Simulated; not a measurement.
# Cost against accuracy in the optics of WSeS (model structure)

How far do the settings move the optical read-outs of WSeS (model structure)? The cell was made here by substitution or stacking, whether or not such a phase is known.

Program: an electronic-structure code. Level of theory: DFT, PBE, plane-wave PAW, default files, scalar-relativistic, independent-particle optical response without local fields. Results are calculated unless marked as measured.

In doubt: masses and optical values from hybrid runs of this build are listed as unsure, which bears on optical spectra.

## Step 1: The starting structure

The cell holds 3 atoms: 1 W, 1 Se and 1 S. Its edges and angles: a = 3.273 Å, b = 3.273 Å, c = 30.288 Å, α = 90.0°, β = 90.0°, γ = 60.0°. The S of the upper face replaced by Se in a single layer of WS2. Vacuum lies along c. The height across the vacuum is the one that the program set for its solve, not the one typed.

## Step 2: Relaxation

Spectra hang on bond lengths, so the cell is first brought to its minimum.

This step: DFT, PBE, plane-wave PAW, default files, scalar-relativistic, relaxation.

input.yaml

```yaml
crystal:
  lattice:
    - [3.27260484, 0.0, 0.0]
    - [1.63630242, 2.83415893, 0.0]
    - [0.0, 0.0, 19.130357]
  atoms:
    - { symbol: W, position: [0.33333333, 0.33333333, 0.4989817] }
    - { symbol: Se, position: [0.0, 0.0, 0.58478563] }
    - { symbol: S, position: [0.0, 0.0, 0.41521437] }
  periodic: [true, true, false]
kpoints:
  mp_grid: { grid: [9, 9, 1] }
scf:
  occupations: { method: fermi_dirac, width: 0.05 }
hamiltonian:
  xc: pbe
  pseudopotentials: { kind: paw }
output:
  forces: true
  stress: true
relax:
  f_tol: 0.02
  max_steps: 50
  cell: {}
```

Started as:

```bash
$ dft run input.yaml --threads 4 --pin off --max-ram 8192MiB --backend cpu --events-out ev --progress --plain --runs-dir out
```

Numbers of over 12 decimals in the logs are rounded to 6 here.

The program printed:

```text
[...]
F+E_penalty+E_count = -16758.01820909 eV   max|allowed force component| = 7.135e-3 eV/Å   (the final SCF, on the basis selected at the relaxed cell)
  cell:  # Å, volume = 277.4427 Å³
    - [3.252270, 0, 0]
    - [1.626135, 2.816549, 0]
    - [0, 0, 30.287917]
  atoms:
    - { symbol: W, position: [0.333333, 0.333333, 0.313662] }
    - { symbol: Se, position: [-4.7729779775265075e-17, -7.093091557704896e-17, 0.370215] }
    - { symbol: S, position: [-4.7871352674490706e-17, -7.093091557704896e-17, 0.262904] }
[key lines of the parts left out:]
SCF converged after 7 iterations
Free energy (F): -16758.018209 eV
Fermi energy:    -4.571861 eV
P = ½ c Tr σ = 0.0090 N/m
```

The job ended after 7.1 s (4 threads of AMD EPYC 7R13 (Zen 3), shared host; peak memory 0.64 GiB; 25 s of CPU time).

With the open boundary the program solves in a cell lengthened to 30.3 Å along the normal; volumes below are of that cell.

Relaxation path:

| step | energy less that of the first step (eV) | largest force component (eV/Å) | volume (Å³) |
| --- | --- | --- | --- |
| 1 | 0.0000 | 1.9869 | 280.92 |
| 2 | -0.0439 | 1.2102 | 276.93 |
| 3 | -0.0715 | 0.0499 | 278.03 |
| 4 | -0.0716 | 0.0072 | 277.44 |
| 5* | -0.0715 | 0.0071 | 277.44 |

Relaxation steps marked * repeat the geometry before them on a plane-wave basis chosen anew for their cell, so energy and pressure can jump there.

The run keeps the 6 symmetry operations that it works with, so distortions that break them were not tested.

| cell as run | before | after | change |
| --- | --- | --- | --- |
| a (Å) | 3.273 | 3.252 | -0.6 % |
| b (Å) | 3.273 | 3.252 | -0.6 % |

The atoms that moved most (Å, along periodic axes as changes of fractional coordinates times the final cell, across vacuum about the mean position):

| atom | dx | dy | dz | length |
| --- | --- | --- | --- | --- |
| W1 | 0.000 | 0.000 | -0.046 | 0.046 |
| Se2 | 0.000 | 0.000 | 0.026 | 0.026 |
| S3 | 0.000 | 0.000 | 0.020 | 0.020 |

Final coordinates:

```cif
data_structure
_symmetry_space_group_name_H-M 'P 1'
_symmetry_Int_Tables_number 1
_cell_length_a 3.2523
_cell_length_b 3.2523
_cell_length_c 30.2879
_cell_angle_alpha 90.000
_cell_angle_beta 90.000
_cell_angle_gamma 60.000
_cell_volume 277.44
loop_
_atom_site_label
_atom_site_type_symbol
_atom_site_fract_x
_atom_site_fract_y
_atom_site_fract_z
_atom_site_occupancy
W1 W 0.33333 0.33333 0.31366 1
Se2 Se 0.00000 0.00000 0.37022 1
S3 S 0.00000 0.00000 0.26290 1
```

The relaxation ends with a largest force component of 0.0071 eV/Å.

## Step 3: Spectrum

With the density converged, the vertical transitions are summed over the zone.

This step: DFT, PBE, plane-wave PAW, default files, scalar-relativistic, independent-particle optical response without local fields.

input.yaml

```yaml
crystal:
  lattice:
    - [3.2522701324, 0.0, 0.0]
    - [1.6261350662, 2.8165485546, 0.0]
    - [0.0, 0.0, 30.2879174815]
  atoms:
    - { symbol: W, position: [0.3333333333, 0.3333333333, 0.3136624717] }
    - { symbol: Se, position: [0.0, 0.0, 0.3702151274] }
    - { symbol: S, position: [0.0, 0.0, 0.2629043999] }
  periodic: [true, true, false]
kpoints:
  mp_grid: { grid: [9, 9, 1] }
scf:
  occupations: { method: fixed }
hamiltonian:
  xc: pbe
  pseudopotentials: { kind: paw }
output:
  optics:
    e_range: [0, 15]
    de: 0.05
    sigma: 0.1
    nscf_kmesh: { grid: [18, 18, 1] }
    bands: { spectra_wanted_up_to: 15 }
```

The program printed:

```text
[...]
Crystal: 3 atoms, lattice volume = 277.443 Å³
Basis set: ecut = 420 eV, 5525 PW (Γ)
Bands: 22, of which v1, the nominal top of the filled ones, is band 18 counted from 1 (17 counted from 0)
[...]
k-points: 12 of 81 (time reversal used)
[...]
SCF 1 converged in 12 iterations: F = -16758.018215 eV  dr2 = 1.73e-12
[...]
SCF converged after 12 iterations
Free energy (F): -16758.018215 eV
[...]
Fermi energy:    -5.423929 eV
[...]
(head of the table of spectra)
# eps_inf(xx yy zz) = 3.965146 3.965146 2.564319
# eps_inf_bands = all
# eps_inf_summed_bands(xx yy zz) = 3.952633 3.952633 2.552819
# eps_inf_completed(xx yy zz) = 3.965146 3.965146 2.564319
# k_sum = mesh_cells
# eps2_relative_error = 0.0011
# eps_inf_relative_error = 0.0038
# f_sum_n_eff(xx yy zz) = 22.383480 22.383480 22.591990 of n_electrons = 36.000000
# f_sum_n_eff_momentum_only(xx yy zz) = 21.437190 21.437190 21.609821
# n_bands = 69
# n_bands_set_by = photon_energy
# valid_up_to_ev = 21.864856
# evaluated_top_ev = 99.500000
# all_electron_strengths = true
# band_completion = completed
# lanczos_steps = 7
# wanted_up_to_ev = 15.000000
# change_inside_cells = 0.0002 (estimated)
```

Wall time 42 s (4 threads); peak memory 1.5 GiB.

This step gave:

* static polarisability along x: 7.147 Å
* onset (0.5 % absorbance, or the direct gap if higher): 1.698 eV
* strongest absorbance peak: 4.019 eV
* peak absorbance: 20.61 %
* least direct gap on the mesh: 1.698 eV
* bands summed: 69
* spectra valid up to: 21.86 eV
* program's estimate of the k-sum error in Im epsilon: 0.11 %
* electrons in the f-sum: 22.38

The absorbance of the free sheet, E ∥ x or y has structure finer than the step of the table below, so its rows give means over 0.5 eV, whole bins alone (the curve runs from 0 to 15 eV). Peaks (eV: height): 3.05: 20.4, 4.00: 20.6, 5.35: 17.9, 6.40: 18.9, 7.05: 18.1, 8.20: 11.2, 10.90: 14.9.

Absorbance of the free sheet, E ∥ x or y against photon energy; means over each step:

| photon energy (eV) | absorbance of the free sheet, E ∥ x or y (%) |
| --- | --- |
| 1.0 | 0 |
| 1.5 | 0.555 |
| 2.0 | 4.24 |
| 2.5 | 11.8 |
| 3.0 | 17.3 |
| 3.5 | 14.8 |
| 4.0 | 18.5 |
| 4.5 | 16.5 |
| 5.0 | 13.8 |
| 5.5 | 16.6 |
| 6.0 | 15.0 |
| 6.5 | 16.3 |
| 7.0 | 14.9 |
| 7.5 | 8.64 |
| 8.0 | 10.5 |
| 8.5 | 9.12 |
| 9.0 | 9.97 |
| 9.5 | 11.5 |
| 10.0 | 12.2 |
| 10.5 | 13.2 |
| 11.0 | 13.8 |
| 11.5 | 11.7 |
| 12.0 | 10.5 |
| 12.5 | 10.8 |
| 13.0 | 9.41 |
| 13.5 | 7.84 |
| 14.0 | 7.86 |
| 14.5 | 7.33 |

## Step 4: Hybrid HSE06

With a share of exact exchange the empty bands move up; the electron-hole attraction is still left out at this level.

This step: DFT, HSE06, plane-wave PAW, default files, scalar-relativistic, independent-particle optical response without local fields.

input.yaml: that of step 3 with these lines changed.

```diff
@@ -11,7 +11,8 @@
 kpoints:
-  mp_grid: { grid: [9, 9, 1] }
+  mp_grid: { grid: [5, 5, 1] }
 scf:
   occupations: { method: fixed }
+  n_extra_bands: 16
 hamiltonian:
-  xc: pbe
+  xc: hse06
   pseudopotentials: { kind: paw }
@@ -21,4 +22,4 @@
     de: 0.05
-    sigma: 0.1
-    nscf_kmesh: { grid: [18, 18, 1] }
-    bands: { spectra_wanted_up_to: 15 }
+    sigma: 0.15
+    nscf_kmesh: { grid: [9, 9, 1] }
+    bands: scf
```

The program printed:

```text
[...]
Crystal: 3 atoms, lattice volume = 277.443 Å³
Basis set: ecut = 420 eV, 5525 PW (Γ)
Bands: 34, of which v1, the nominal top of the filled ones, is band 18 counted from 1 (17 counted from 0)
[...]
k-points: 5 of 25 (time reversal used)
[...]
SCF 4 converged in 4 iterations: F = -16760.990834 eV  dr2 = 7.01e-12
[...]
Free energy (F): -16760.990834 eV
[...]
Fermi energy:    -5.908604 eV
[...]
(head of the table of spectra)
# eps_inf(xx yy zz) = 3.279780 3.279780 2.233471
# eps_inf_bands = summed_by_request
# eps_inf_summed_bands(xx yy zz) = 3.279780 3.279780 2.233471
# k_sum = mesh_points (a hybrid's exchange is known at the k-points alone)
# f_sum_n_eff(xx yy zz) = 20.829248 20.829248 20.943194 of n_electrons = 36.000000
# f_sum_n_eff_momentum_only(xx yy zz) = 15.719609 15.719609 15.819248
# n_bands = 34
# valid_up_to_ev = 7.793609
# loss_band_truncation_warned_of = loss_summed_bands_xx loss_summed_bands_yy loss_summed_bands_zz
# evaluated_top_ev = 91.250000
# all_electron_strengths = true
```

Elapsed: 7.8 min, on 4 threads; peak memory 2.8 GiB.

Numbers from this step:

* static polarisability along x: 5.495 Å
* least direct gap on the mesh: 2.157 eV
* bands summed: 34
* spectra valid up to: 7.794 eV
* electrons in the f-sum: 20.83

The sum runs over mesh points 0.25 Å⁻¹ apart with no interpolation, so peaks are partly noise of the mesh and static values carry its error.

The runs together. The absorbance of the free sheet by photon energy; read off at these points:

| photon energy (eV) | base run (%) | hybrid HSE06 (%) |
| --- | --- | --- |
| 1.250 | 0 | 0 |
| 1.500 | 0.0105 | 0 |
| 1.750 | 3.42 | 0.00363 |
| 2.000 | 4.28 | 2.13 |
| 2.250 | 4.39 | 4.75 |
| 2.500 | 13.8 | 0.0435 |
| 2.750 | 16.4 | 0.325 |
| 3.000 | 19.2 | 14.6 |
| 3.050 | 20.4 | 16.8 |
| 3.250 | 16.0 | 14.8 |
| 3.500 | 16.3 | 13.4 |
| 3.750 | 13.9 | 22.7 |
| 4.000 | 20.6 | 9.40 |
| 4.250 | 17.5 | 14.7 |
| 4.500 | 17.4 | 17.9 |
| 4.750 | 13.7 | 17.8 |
| 5.000 | 12.6 | 14.7 |
| 5.250 | 17.2 | 12.5 |
| 5.350 | 17.9 | 13.6 |
| 5.500 | 15.8 | 24.0 |
| 5.550 | 15.6 | 24.3 |
| 5.750 | 16.0 | 13.3 |
| 6.000 | 15.3 | 15.1 |
| 6.250 | 15.0 | 11.5 |
| 6.400 | 18.9 | 15.7 |
| 6.500 | 17.4 | 20.0 |
| 6.600 | 14.9 | 23.0 |
| 6.750 | 13.8 | 16.4 |
| 7.000 | 17.7 | 10.8 |
| 7.050 | 18.1 | 12.7 |
| 7.250 | 9.64 | 18.5 |
| 7.500 | 8.31 | 19.9 |
| 7.750 | 9.91 | 13.7 |
| 8.000 | 10.4 | - |
| 8.250 | 11.1 | - |
| 8.500 | 8.58 | - |
| 8.750 | 8.45 | - |
| 9.000 | 9.50 | - |
| 9.250 | 11.4 | - |
| 9.500 | 11.5 | - |
| 9.750 | 11.9 | - |
| 10.000 | 12.2 | - |
| 10.250 | 12.4 | - |
| 10.500 | 13.1 | - |
| 10.750 | 14.5 | - |
| 11.000 | 14.3 | - |
| 11.250 | 12.5 | - |
| 11.500 | 11.3 | - |
| 11.750 | 11.6 | - |
| 12.000 | 10.0 | - |
| 12.250 | 10.3 | - |
| 12.500 | 11.3 | - |
| 12.750 | 10.1 | - |
| 13.000 | 9.63 | - |
| 13.250 | 8.12 | - |
| 13.500 | 8.26 | - |
| 13.750 | 7.05 | - |
| 14.000 | 7.56 | - |
| 14.250 | 8.49 | - |
| 14.500 | 7.19 | - |
| 14.750 | 6.48 | - |
| 15.000 | 6.29 | - |

The static polarisability goes from 7.15 to 5.49 Å and the least direct gap goes from 1.70 to 2.16 eV, at 11 times the base run's time. The lines are 0.15 eV wide here and 0.1 eV there, which moves peaks by itself. Part of this change is the error of a sum at mesh points without interpolation, not the method.

## Step 5: Functional LDA

The cell stays as it is, so only the potential changes with the functional.

This step: DFT, LDA, plane-wave PAW, default files, scalar-relativistic, independent-particle optical response without local fields.

input.yaml: that of step 4 with these lines changed.

```diff
@@ -11,8 +11,7 @@
 kpoints:
-  mp_grid: { grid: [5, 5, 1] }
+  mp_grid: { grid: [9, 9, 1] }
 scf:
   occupations: { method: fixed }
-  n_extra_bands: 16
 hamiltonian:
-  xc: hse06
+  xc: lda
   pseudopotentials: { kind: paw }
@@ -22,4 +21,4 @@
     de: 0.05
-    sigma: 0.15
-    nscf_kmesh: { grid: [9, 9, 1] }
-    bands: scf
+    sigma: 0.1
+    nscf_kmesh: { grid: [18, 18, 1] }
+    bands: { spectra_wanted_up_to: 15 }
```

The program printed:

```text
[...]
Crystal: 3 atoms, lattice volume = 277.443 Å³
Basis set: ecut = 420 eV, 5525 PW (Γ)
Bands: 22, of which v1, the nominal top of the filled ones, is band 18 counted from 1 (17 counted from 0)
[...]
k-points: 12 of 81 (time reversal used)
[...]
SCF 1 converged in 12 iterations: F = -16384.730712 eV  dr2 = 7.51e-12
[...]
SCF converged after 12 iterations
Free energy (F): -16384.730712 eV
[...]
Fermi energy:    -5.694588 eV
[...]
(head of the table of spectra)
# eps_inf(xx yy zz) = 4.036433 4.036433 2.588886
# eps_inf_bands = all
# eps_inf_summed_bands(xx yy zz) = 4.023586 4.023586 2.577130
# eps_inf_completed(xx yy zz) = 4.036433 4.036433 2.588886
# k_sum = mesh_cells
# eps2_relative_error = 0.0010
# eps_inf_relative_error = 0.0038
# f_sum_n_eff(xx yy zz) = 22.319906 22.319906 22.536527 of n_electrons = 36.000000
# f_sum_n_eff_momentum_only(xx yy zz) = 21.443794 21.443794 21.625933
# n_bands = 68
# n_bands_set_by = photon_energy
# valid_up_to_ev = 21.620302
# evaluated_top_ev = 99.400000
# all_electron_strengths = true
# band_completion = completed
# lanczos_steps = 7
# wanted_up_to_ev = 15.000000
# change_inside_cells = 0.0002 (estimated)
```

The job ended after 42 s (4 threads; peak memory 1.5 GiB; 2.7 min of CPU time).

Read-outs, printed or worked out from the files:

| Property | Result |
| --- | --- |
| static polarisability along x | 7.319 Å |
| onset (0.5 % absorbance, or the direct gap if higher) | 1.681 eV |
| strongest absorbance peak | 3.063 eV |
| peak absorbance | 20.99 % |
| least direct gap on the mesh | 1.681 eV |
| bands summed | 68 |
| spectra valid up to | 21.62 eV |
| program's estimate of the k-sum error in Im epsilon | 0.1 % |
| electrons in the f-sum | 22.32 |

The absorbance of the free sheet has structure finer than the step of the table below, so its rows give means over 0.5 eV, whole bins alone (the curve runs from 0 to 15 eV). Peaks (eV: height): base run 3.05: 20.4, 4.00: 20.6, 5.35: 17.9, 6.40: 18.9, 7.05: 18.1, 8.20: 11.2, 10.90: 14.9; functional LDA 3.05: 20.9, 3.95: 20.2, 5.25: 18.5, 6.35: 18.8, 6.95: 18.1, 8.25: 11.5, 10.90: 14.8.

The runs together. Table of absorbance of the free sheet by photon energy; means over each step:

| photon energy (eV) | base run (%) | functional LDA (%) |
| --- | --- | --- |
| 1.0 | 0 | 0 |
| 1.5 | 0.555 | 0.671 |
| 2.0 | 4.24 | 4.25 |
| 2.5 | 11.8 | 12.2 |
| 3.0 | 17.3 | 17.8 |
| 3.5 | 14.8 | 15.5 |
| 4.0 | 18.5 | 18.6 |
| 4.5 | 16.5 | 16.5 |
| 5.0 | 13.8 | 14.5 |
| 5.5 | 16.6 | 16.5 |
| 6.0 | 15.0 | 15.2 |
| 6.5 | 16.3 | 16.0 |
| 7.0 | 14.9 | 13.9 |
| 7.5 | 8.64 | 9.10 |
| 8.0 | 10.5 | 10.5 |
| 8.5 | 9.12 | 8.95 |
| 9.0 | 9.97 | 10.4 |
| 9.5 | 11.5 | 11.7 |
| 10.0 | 12.2 | 11.6 |
| 10.5 | 13.2 | 13.4 |
| 11.0 | 13.8 | 13.2 |
| 11.5 | 11.7 | 11.3 |
| 12.0 | 10.5 | 9.97 |
| 12.5 | 10.8 | 10.6 |
| 13.0 | 9.41 | 9.13 |
| 13.5 | 7.84 | 7.56 |
| 14.0 | 7.86 | 7.67 |
| 14.5 | 7.33 | 7.15 |

The static polarisability goes from 7.15 to 7.32 Å, the least direct gap goes from 1.70 to 1.68 eV, the onset goes from 1.70 to 1.68 eV and the strongest peak goes from 4.02 to 3.06 eV, at about the same cost.

## Step 6: The ladder

Times are for 4 threads of AMD EPYC 7R13 (Zen 3), shared host. The runs compared:

| no. | run | static polarisability along x (Å) | least direct gap on the mesh (eV) | time | memory (GiB) |
| --- | --- | --- | --- | --- | --- |
| 1 | spectrum | 7.147 | 1.698 | 42 s | 1.5 |
| 2 | hybrid HSE06 (k not converged) | 5.495 | 2.157 | 7.8 min | 2.8 |
| 3 | functional LDA | 7.319 | 1.681 | 42 s | 1.5 |

## Step 7: Outcome

| Item | Value |
| --- | --- |
| static polarisability along x | 7.15 Å |
| onset (0.5 % absorbance, or the direct gap if higher) | 1.70 eV |
| strongest absorbance peak | 4.02 eV |
| peak absorbance | 20.6 % |

**Reading.** The static polarisability moves most in “hybrid HSE06” (-23 %, partly through the sum over k) and “functional LDA” (+2 %). Lines 0.1 eV wide carry a tail of absorption under the direct gap, past the threshold already at 1.61 eV. Across the runs of step 6 the static polarisability along x runs from 5.49 Å (hybrid HSE06 (k not converged)) to 7.32 Å (functional LDA), while the wall time spans a factor of 11. Excitons and phonon-assisted transitions are missing, and so are local fields; PBE gaps are as a rule too small, which pulls the onset down and the polarisability up. In the base run ε includes the program's bounded estimate of what the bands above those summed add. Spin-orbit coupling is left out although heavy atoms are present. In the base run the cell is 30.3 Å high, and the in-plane polarisability is (ε − 1) times that height over 4π; a run in another cell uses its own height.

[Logs are printed without paths, hosts, clocks, repeated set-up lines and the standing remarks that a program may print on its own settings, such as how far it seeks lower states.]

[Hosts, paths, dates, database ids (printed as entryN), source tags and the programs' standing remarks are cut or masked in the printed files.]
